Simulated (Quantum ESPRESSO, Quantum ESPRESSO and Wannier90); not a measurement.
**Berry curvature and Hall response of MnIr**

Wanted: a Wannier model of MnIr with spin–orbit coupling, checked against the run, and its Hall response.

Method: PBE, plane waves, spinors with spin–orbit coupling; Wannier interpolation, in Quantum ESPRESSO and Wannier90.

## 1. The structure

The structure is tetragonal, space group P4/mmm (No. 123). Conventional cell: a = 2.726 Å, b = 2.726 Å, c = 3.643 Å, α = 90.00°, β = 90.00°, γ = 90.00°. Nearest to Mn lie 8 Ir at 2.65 Å and 4 Mn at 2.73 Å. Nearest to Ir lie 8 Mn at 2.65 Å and 4 Ir at 2.73 Å. Farther neighbours are not listed.

The cell is taken from the Crystallography Open Database. 

## 2. Self-consistent run

Without spin–orbit coupling the anomalous Hall conductivity of a collinear magnet vanishes, so the run uses two-component states. It also sets the energy scale for the windows of the Wannier step. With the coupling on, the direction of the moments lowers the symmetry and decides which components may be finite.

Starting order: parallel moments, majority spin along (0.00, 0.00, 1.00).

Contents of scf.in:

```
&control
  calculation = 'scf', prefix = 'w', outdir = './tmp', pseudo_dir = './pseudo'
/
&system
  ibrav = 0, nat = 2, ntyp = 2
  ecutwfc = 82
  occupations = 'smearing', smearing = 'fd', degauss = 0.003675
  nbnd = 55
  noncolin = .true., lspinorb = .true.
  starting_magnetization(1) = 0.350, angle1(1) = 0.0000, angle2(1) = 0.0000
/
&electrons
  conv_thr = 1e-09, mixing_beta = 0.4, mixing_mode = 'plain', electron_maxstep = 100
/
CELL_PARAMETERS angstrom
 2.72589664 0.00000000 0.00000000
 0.00000000 2.72589664 0.00000000
 0.00000000 0.00000000 3.64300000
ATOMIC_SPECIES
 Mn 1.0 Mn.upf
 Ir 1.0 Ir.upf
ATOMIC_POSITIONS crystal
 Mn 0.50000000 0.50000000 0.50000000
 Ir 0.00000000 0.00000000 0.00000000
K_POINTS automatic
 8 8 6 0 0 0
```

Launch:

```sh
$ OMP_NUM_THREADS=1 mpirun -n 4 pw.x -nk 4 -in scf.in > scf.out
```

The program printed:

```text
[excerpt: banner, timings and solver notes left out]
Program PWSCF v.7.5 starts
     bravais-lattice index     =            0
     lattice parameter (alat)  =       5.1512  a.u.
     unit-cell volume          =     182.6731 (a.u.)^3
     number of atoms/cell      =            2
     number of atomic types    =            2
     number of electrons       =        32.00
     number of Kohn-Sham states=           55
     kinetic-energy cutoff     =      82.0000  Ry
     charge density cutoff     =     328.0000  Ry
     scf convergence threshold =      1.0E-09
     mixing beta               =       0.4000
     number of iterations used =            8  plain     mixing
     Exchange-correlation= PBE
                           (   1   4   3   4   0   0   0)
     Noncollinear calculation with spin-orbit
     celldm(1)=   5.151198  celldm(2)=   0.000000  celldm(3)=   0.000000
     celldm(4)=   0.000000  celldm(5)=   0.000000  celldm(6)=   0.000000
     crystal axes: (cart. coord. in units of alat)
               a(1) = (   1.000000   0.000000   0.000000 )
               a(2) = (   0.000000   1.000000   0.000000 )
               a(3) = (   0.000000   0.000000   1.336441 )
     reciprocal axes: (cart. coord. in units 2 pi/alat)
               b(1) = (  1.000000  0.000000  0.000000 )
[... cut ...]
     estimated scf accuracy    <       0.00000001 Ry
     total magnetization       =    -0.00    -0.00     2.77 Bohr mag/cell
     absolute magnetization    =     3.12 Bohr mag/cell
     iteration #100     ecut=    82.00 Ry     beta= 0.40
     total energy              =    -448.54360680 Ry
     estimated scf accuracy    <       0.00000002 Ry
     total magnetization       =     0.00    -0.00     2.77 Bohr mag/cell
     absolute magnetization    =     3.12 Bohr mag/cell
     End of self-consistent calculation
     convergence NOT achieved after 100 iterations: stopping
     XML data file, charge density
     Called by init_run:
     Called by electrons:
     Called by c_bands:
     Called by *egterg:
     Called by h_psi:
                                        0.00s GPU  (    6406 calls)
     General routines
     Parallel routines
=------------------------------------------------------------------------------=
   JOB DONE.
=------------------------------------------------------------------------------=
=------------------------------------------------------------------------------=
   JOB DONE.
=------------------------------------------------------------------------------=
```

Run time: 9.5 min. Hardware: 4 MPI ranks of Arm Neoverse V2, shared host.

No converged result was reached; the numbers in the log don't describe the system.

## 3. What came out

```yaml
hall_conductivities: none obtained
```

In words: The self-consistent run didn't converge, so no Wannier model was built.

[Logs and program files are shortened in this print: banners, set-up blocks, solver, clock and traceback lines can be left out without a mark of their own.]

[Logs are printed without paths, hosts, clocks, repeated set-up lines and the standing remarks that a program may print on its own settings, such as how far it seeks lower states.]

[Hosts, paths, dates, database ids (printed as entryN), source tags and the programs' standing remarks are cut or masked in the printed files.]

[Where a cell is said to come from a database of computed structures, the database is the Materials Project.]

[Lattice constants of own cells that a recipe calls measured were typed without a cited source.]
